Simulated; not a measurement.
Records of electronic-structure calculations.

```cif
data_c
_symmetry_space_group_name_H-M 'Fd-3m:1'
_symmetry_Int_Tables_number 227
_cell_length_a 3.5667
_cell_length_b 3.5667
_cell_length_c 3.5667
_cell_angle_alpha 90.000
_cell_angle_beta 90.000
_cell_angle_gamma 90.000
_cell_volume 45.37
loop_
_atom_site_label
_atom_site_type_symbol
_atom_site_symmetry_multiplicity
_atom_site_Wyckoff_symbol
_atom_site_fract_x
_atom_site_fract_y
_atom_site_fract_z
_atom_site_occupancy
C1 C 8 a 0.50000 0.00000 0.50000 1
_calc_subject 'C (Diamond): dynamical quadrupoles'
_calc_method 'DFT PBE, scalar-relativistic, plane waves, norm-conserving pseudopotentials'
_calc_program 'unnamed code'
_calc_settings_of_one_run 'cutoff 1115.67 eV, 8×8×8 k-mesh, fixed occupations'
_calc_cost '3 runs, 3.5 min in all on 4 threads of Arm Neoverse V1, shared host (the runs of this entry)'
_calc_notes 'The program’s warnings: field response mesh resolution.'
_calc_largest_quadrupole_component_12x12x12_mesh '1.33 e·Å'
_calc_largest_clamped_ion_piezoelectric_component '0 C/m²'
```

[Launcher and loader lines and one remark on files are left out of these logs.]

[Logs are printed without paths, hosts, clocks, repeated set-up lines and the standing remarks that a program may print on its own settings, such as how far it seeks lower states.]

[Hosts, paths, dates, database ids (printed as entryN), source tags and the programs' standing remarks are cut or masked in the printed files.]
